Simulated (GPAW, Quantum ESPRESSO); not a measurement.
# KTaO3 (Pm-3m): the O K absorption edge, part 4 of 6

Aim: the O K edge of KTaO3 (Pm-3m) by two routes, a Lanczos recursion (XSpectra) and a sum over empty bands (GPAW), to see which features are robust.

Quantum ESPRESSO 7.5 and GPAW 26.7.0; core-hole supercells, plane-wave PAW PBE.

So far. Step 8 (Spectrum with FCH, O atom 3 (Quantum ESPRESSO)): The hole costs E(hole) − E(ground) = 527.05 eV, and the lowest empty level of the hole cell lies at 10.92 eV, which puts the zero at 537.97 eV. One term is added: -8.91 eV, since the hole is spin-paired here and a spin-polarised one costs that much less in the free atom (computed apart). The photon energy is then 529.06 eV. The functional and the charged cell's background leave an error of a few eV in such absolute values.

## Step 12: Ground state of the crystal (GPAW)

Level of this step: plane-wave PAW DFT, PBE, self-consistent field (GPAW).

The second program starts from its own ground state, on the same cell and functional.

The input, scf.py:

```python
import numpy as np
from ase import Atoms
from ase.parallel import parprint, paropen
from gpaw import GPAW, PW, FermiDirac, Mixer, MixerDif, setup_paths
from gpaw.test import gen
setup_paths.insert(0, '.')
gen('O', name='nch1s', xcname='PBE', corehole=(1, 0, 0), write_xml=True)
from gpaw.mpi import world
world.barrier()

atoms = Atoms('TaKO3',
    cell=[[3.9883, 0, 0],
     [0, 3.9883, 0],
     [0, 0, 3.9883]],
    scaled_positions=[[0, 0, 0],
     [0.5, 0.5, 0.5],
     [0, 0, 0.5],
     [0, 0.5, 0],
     [0.5, 0, 0]],
    pbc=True)
atoms.calc = calc = GPAW(legacy_gpaw=True, mode=PW(500, force_complex_dtype=True), xc='PBE', setups={2: 'nch1s'},
    kpts={'size': (6, 6, 6), 'gamma': True}, occupations=FermiDirac(0.05),
    charge=0, mixer=Mixer(0.1, 5, 50), maxiter=150,
    convergence={'density': 0.0001, 'eigenstates': 1e-6}, txt='scf.txt')
energy = atoms.get_potential_energy() + calc.get_reference_energy()
ef = calc.get_fermi_level()
out = dict(energy=energy, fermi=ef, forces=atoms.get_forces().tolist())
parprint(f'all-electron energy {energy:.4f} eV, Fermi level {ef:.4f} eV')
ev = np.array([[calc.get_eigenvalues(k, s) for k in range(len(calc.get_ibz_k_points()))] for s in range(calc.get_number_of_spins())])
out['homo'], out['lumo'], out['counts'] = ev[ev < ef].max(), ev[ev > ef].min(), sorted(set((ev < ef).sum((0, 2)).tolist()))
out['filled'] = (ev[:, 0] < ef).sum(1).tolist()
import json
with paropen('out.json', 'w') as f:
    json.dump(out, f)
```

The run is started by

```
> OMP_NUM_THREADS=1 mpirun -n 4 gpaw python scf.py
```

Numbers of over 12 decimals in the logs are rounded to 6 here.

Log:

```text
Input parameters:
  convergence: {density: 0.0001,
                eigenstates: 1e-06}
  kpts: {gamma: True,
         size: (6, 6, 6)}
  maxiter: 150
  mixer: {backend: pulay,
          beta: 0.1,
          method: separate,
          nmaxold: 5,
          weight: 50}
  mode: {ecut: 500.0,
         force_complex_dtype: True,
         name: pw}
  occupations: {fixmagmom: False,
                name: fermi-dirac,
[...]
2s(2) :    -0.880545     1.081993
*s    :     0.119455
2p(4) :    -0.331818     0.878848
*p    :     0.668182
*d    :     0.000000
--------------------------------

Diagonalizing with gridspacing h=0.050

state   all-electron     PAW
-------------------------------
2s:      -0.880545    -0.881653
2p:      -0.331818    -0.335594
*d:                    0.049820
*f:                    0.077145
-------------------------------
all-electron energy -446715.9312 eV, Fermi level 6.5457 eV
[key lines of the parts left out:]
Converged after 12 iterations.
Dipole moment: (0.000000, 0.000000, 0.000000) |e|*Ang
Free energy:    -38.679536
Fermi level: 6.54565
```

The mesh shows a gap of 2.18 eV, so the hole is first treated in a charged cell, without the excited electron.

## Step 13: Spectrum without a core hole, O atom 3 (GPAW)

Without a hole the spectrum is the empty density of states of the right symmetry on the absorber, weighted by matrix elements. It needs only the small cell and serves as the baseline. The data set with a hole of occupation 0 only carries the core orbital.

The input, xas.py:

```python
import numpy as np
from ase import Atoms
from ase.parallel import parprint, paropen
from gpaw import GPAW, PW, FermiDirac, Mixer, MixerDif, setup_paths
from gpaw.test import gen
setup_paths.insert(0, '.')
gen('O', name='nch1s', xcname='PBE', corehole=(1, 0, 0), write_xml=True)
from gpaw.mpi import world
world.barrier()

atoms = Atoms('TaKO3',
    cell=[[3.9883, 0, 0],
     [0, 3.9883, 0],
     [0, 0, 3.9883]],
    scaled_positions=[[0, 0, 0],
     [0.5, 0.5, 0.5],
     [0, 0, 0.5],
     [0, 0.5, 0],
     [0.5, 0, 0]],
    pbc=True)
atoms.calc = calc = GPAW(legacy_gpaw=True, mode=PW(500, force_complex_dtype=True), xc='PBE', setups={2: 'nch1s'},
    kpts={'size': (6, 6, 6), 'gamma': True}, occupations=FermiDirac(0.02),
    charge=0, mixer=Mixer(0.1, 5, 50), maxiter=150,
    convergence={'density': 0.0001, 'eigenstates': 1e-6}, txt='scf.txt')
energy = atoms.get_potential_energy() + calc.get_reference_energy()
ef = calc.get_fermi_level()
out = dict(energy=energy, fermi=ef, forces=atoms.get_forces().tolist())
parprint(f'all-electron energy {energy:.4f} eV, Fermi level {ef:.4f} eV')
ev = np.array([[calc.get_eigenvalues(k, s) for k in range(len(calc.get_ibz_k_points()))] for s in range(calc.get_number_of_spins())])
out['homo'], out['lumo'], out['counts'] = ev[ev < ef].max(), ev[ev > ef].min(), sorted(set((ev < ef).sum((0, 2)).tolist()))
out['filled'] = (ev[:, 0] < ef).sum(1).tolist()

from ase.units import Ha
from gpaw.xas import dipole_matrix_elements
nb = int(calc.get_number_of_electrons() / 2) + 46
top, nb = nb, nb + 8 + nb // 12
nscf = calc.fixed_density(kpts={'size': (6, 6, 6), 'gamma': True}, nbands=nb,
    convergence={'bands': top, 'eigenstates': 5e-3}, maxiter=60, txt='nscf.txt')
cell = atoms.cell.array
ops = [cell.T @ U.T @ np.linalg.inv(cell.T) for U in nscf.wfs.kd.symmetry.op_scc]
filled = [20]  # bands filled in the ground state, by spin
E = np.arange(-25, 34, 0.1)
fwhm = np.interp(E, [4, 25], [0.9, 3.5])
Y, X, zero, highest = 0, 0, 1e9, 1e9
for spin in range(nscf.get_number_of_spins()):
    wfs = nscf.wfs
    mine = wfs.bd.get_slice()  # this rank's bands
    A = dipole_matrix_elements(wfs.setups[2])
    eps = np.zeros((wfs.kd.nibzkpts, nb))
    d = np.zeros((3, A.shape[1], wfs.kd.nibzkpts, nb), complex)
    for kpt in wfs.kpt_u:
        if kpt.s == spin and 2 in kpt.P_ani:
            eps[kpt.k, mine] = kpt.eps_n * Ha
            d[:, :, kpt.k, mine] = (kpt.weight * wfs.nspins / 2) ** 0.5 * np.inner(A, kpt.P_ani[2])
    world.sum(eps)
    world.sum(d)
    T = np.einsum('amkn,bmkn->abkn', d, d.conj()).real
    T = sum(np.einsum('ai,ijkn,bj->abkn', R, T, R) for R in ops) / len(ops)
    empty = np.ones_like(eps, bool) & (np.arange(nb) >= filled[spin])
    zero, highest = min(zero, eps[empty].min()), min(highest, eps[:, top - 1].min())
    lines = [(eps, T, empty)] if spin == 0 else lines + [(eps, T, empty)]
for eps, T, empty in lines:
    f = np.einsum('aakn->akn', T).reshape(3, -1)
    x = eps.ravel() - zero
    w = np.interp(x, E, fwhm) / 2.35482
    g = np.exp(-0.5 * ((E[:, None] - x) / w) ** 2) / (w * (2 * np.pi) ** 0.5)
    Y = Y + (f * empty.ravel()) @ g.T
    X = X + (f * ~empty.ravel()) @ g.T
out.update(E=E.round(2).tolist(), xas=Y.tolist(), xes=X.tolist(), zero=zero, valid=highest - zero, nk=len(eps), nb=nb)
for i in range(0, len(E), 10):
    parprint(f'{E[i]:7.2f}', *(f'{v:10.3e}' for v in Y[:, i]))
import json
with paropen('out.json', 'w') as f:
    json.dump(out, f)
```

The run is started by

```
> OMP_NUM_THREADS=1 mpirun -n 4 gpaw python xas.py
```

Log:

```text
Input parameters:
  convergence: {density: 0.0001,
                eigenstates: 1e-06}
  kpts: {gamma: True,
         size: (6, 6, 6)}
  maxiter: 150
  mixer: {backend: pulay,
          beta: 0.1,
          method: separate,
          nmaxold: 5,
          weight: 50}
  mode: {ecut: 500.0,
         force_complex_dtype: True,
         name: pw}
  occupations: {fixmagmom: False,
                name: fermi-dirac,
[...]
*p    :     0.668182
*d    :     0.000000
--------------------------------

Diagonalizing with gridspacing h=0.050

state   all-electron     PAW
-------------------------------
2s:      -0.880545    -0.881653
2p:      -0.331818    -0.335594
*d:                    0.049820
*f:                    0.077145
-------------------------------
all-electron energy -446715.9312 eV, Fermi level 5.9611 eV
[...]
32.00  7.382e-05  7.382e-05  5.688e-05
  33.00  7.498e-05  7.498e-05  7.612e-05
[key lines of the parts left out:]
Converged after 12 iterations.
Dipole moment: (0.000000, 0.000000, 0.000000) |e|*Ang
Free energy:    -38.679536
Fermi level: 5.96113
```

The O K spectrum, O atom 3, no core hole (energy from the lowest empty level; intensity scaled to a mean of 1 over the first 20 eV):

```
E (eV)  intensity
  -2.0       0.00
  -1.0       0.00
   0.0       0.03
   1.0       0.47
   2.0       1.09
   3.0       1.88
   4.0       0.69
   5.0       0.12
   6.0       0.59
   7.0       1.23
   8.0       1.81
   9.0       2.17
  10.0       1.51
  11.0       0.99
  12.0       1.14
  13.0       1.50
  14.0       1.51
  15.0       0.95
  16.0       0.49
  17.0       0.35
  18.0       0.41
  19.0       0.60
  20.0       0.84
  21.0       0.99
  22.0       0.92
  23.0       0.68
  24.0       0.43
  25.0       0.28
  26.0       0.26
  27.0       0.35
  28.0       0.48
  29.0       0.59
  30.0       0.67
  31.0       0.74
  32.0       0.82
```

Main maxima below 24 eV (height): 2.7 eV (1.98), 9.0 eV (2.17), 13.5 eV (1.60) and 21.2 eV (1.00). 

The same matrix elements for filled bands give the O K emission of O atom 3 (ground-state approximation; energy from the lowest empty level, largest value 1):

```
E (eV)  emission
-24.00      0.00
-23.25      0.00
-22.50      0.00
-21.75      0.00
-21.00      0.00
-20.25      0.00
-19.50      0.00
-18.75      0.00
-18.00      0.00
-17.25      0.00
-16.50      0.00
-15.75      0.00
-15.00      0.00
-14.25      0.00
-13.50      0.00
-12.75      0.00
-12.00      0.00
-11.25      0.00
-10.50      0.00
 -9.75      0.00
 -9.00      0.00
 -8.25      0.03
 -7.50      0.20
 -6.75      0.37
 -6.00      0.31
 -5.25      0.67
 -4.50      0.55
 -3.75      0.65
 -3.00      0.95
 -2.25      0.36
 -1.50      0.02
 -0.75      0.00
  0.00      0.00
  0.75      0.00
  1.50      0.00
  2.25      0.00
  3.00      0.00
```

Emission maxima: -6.8 eV (0.37), -5.0 eV (0.70) and -3.2 eV (1.00).

## Step 14: Reference energy of the supercell (GPAW)

Total energies of two programs can't be mixed, so the cell and mesh of GPAW's hole run get a reference energy of their own.

scf.py: that of step 12 with these lines changed.

```diff
@@ -10,14 +10,29 @@
 
-atoms = Atoms('TaKO3',
-    cell=[[3.9883, 0, 0],
-     [0, 3.9883, 0],
-     [0, 0, 3.9883]],
+atoms = Atoms('Ta4K4O12',
+    cell=[[3.9883, 3.9883, 3.9883],
+     [-3.9883, 3.9883, -3.9883],
+     [-3.9883, 3.9883, 3.9883]],
     scaled_positions=[[0, 0, 0],
+     [0.5, 0.5, 0],
+     [0, 0.5, 0.5],
+     [0.5, 0, 0.5],
+     [0.5, 0, 0],
+     [0, 0.5, 0],
      [0.5, 0.5, 0.5],
      [0, 0, 0.5],
-     [0, 0.5, 0],
-     [0.5, 0, 0]],
+     [0, 0.75, 0.25],
+     [0.5, 0.25, 0.25],
+     [0, 0.25, 0.75],
+     [0.5, 0.75, 0.75],
+     [0.25, 0.25, 0],
+     [0.75, 0.75, 0],
+     [0.25, 0.75, 0.5],
+     [0.75, 0.25, 0.5],
+     [0.25, 0, 0.75],
+     [0.75, 0.5, 0.75],
+     [0.25, 0.5, 0.25],
+     [0.75, 0, 0.25]],
     pbc=True)
-atoms.calc = calc = GPAW(legacy_gpaw=True, mode=PW(500, force_complex_dtype=True), xc='PBE', setups={2: 'nch1s'},
-    kpts={'size': (6, 6, 6), 'gamma': True}, occupations=FermiDirac(0.05),
+atoms.calc = calc = GPAW(legacy_gpaw=True, mode=PW(500, force_complex_dtype=True), xc='PBE', setups={8: 'nch1s'},
+    kpts={'size': (3, 3, 3), 'gamma': True}, occupations=FermiDirac(0.02),
     charge=0, mixer=Mixer(0.1, 5, 50), maxiter=150,
```

The run is started by

```
> OMP_NUM_THREADS=1 mpirun -n 4 gpaw python scf.py
```

Log:

```text
Input parameters:
  convergence: {density: 0.0001,
                eigenstates: 1e-06}
  kpts: {gamma: True,
         size: (3, 3, 3)}
  maxiter: 150
  mixer: {backend: pulay,
          beta: 0.1,
          method: separate,
          nmaxold: 5,
          weight: 50}
  mode: {ecut: 500.0,
         force_complex_dtype: True,
         name: pw}
  occupations: {fixmagmom: False,
                name: fermi-dirac,
[...]
2s(2) :    -0.880545     1.081993
*s    :     0.119455
2p(4) :    -0.331818     0.878848
*p    :     0.668182
*d    :     0.000000
--------------------------------

Diagonalizing with gridspacing h=0.050

state   all-electron     PAW
-------------------------------
2s:      -0.880545    -0.881653
2p:      -0.331818    -0.335594
*d:                    0.049820
*f:                    0.077145
-------------------------------
all-electron energy -1786863.6873 eV, Fermi level 6.0215 eV
[key lines of the parts left out:]
Converged after 17 iterations.
Dipole moment: (-0.000000, 0.000000, -0.000065) |e|*Ang
Free energy:   -154.681082
Fermi level: 6.02148
```

Reference energy: -1786863.687 eV with the cores included.

[end of part 4 of 6]

[Banner, clock and machine lines of the logs are left out without a mark of their own.]

[Logs are printed without paths, hosts, clocks, repeated set-up lines and the standing remarks that a program may print on its own settings, such as how far it seeks lower states.]

[Hosts, paths, dates, database ids (printed as entryN), source tags and the programs' standing remarks are cut or masked in the printed files.]

[Lists of maxima count a maximum above −3 eV only where it reaches 4 % of the highest in the window and stands out from its surroundings by 2 % of it (1.5 % where it reaches 55 %); shoulders and weaker maxima are passed over, and of the rest the first, up to two pre-edge ones and the few strongest are named.]
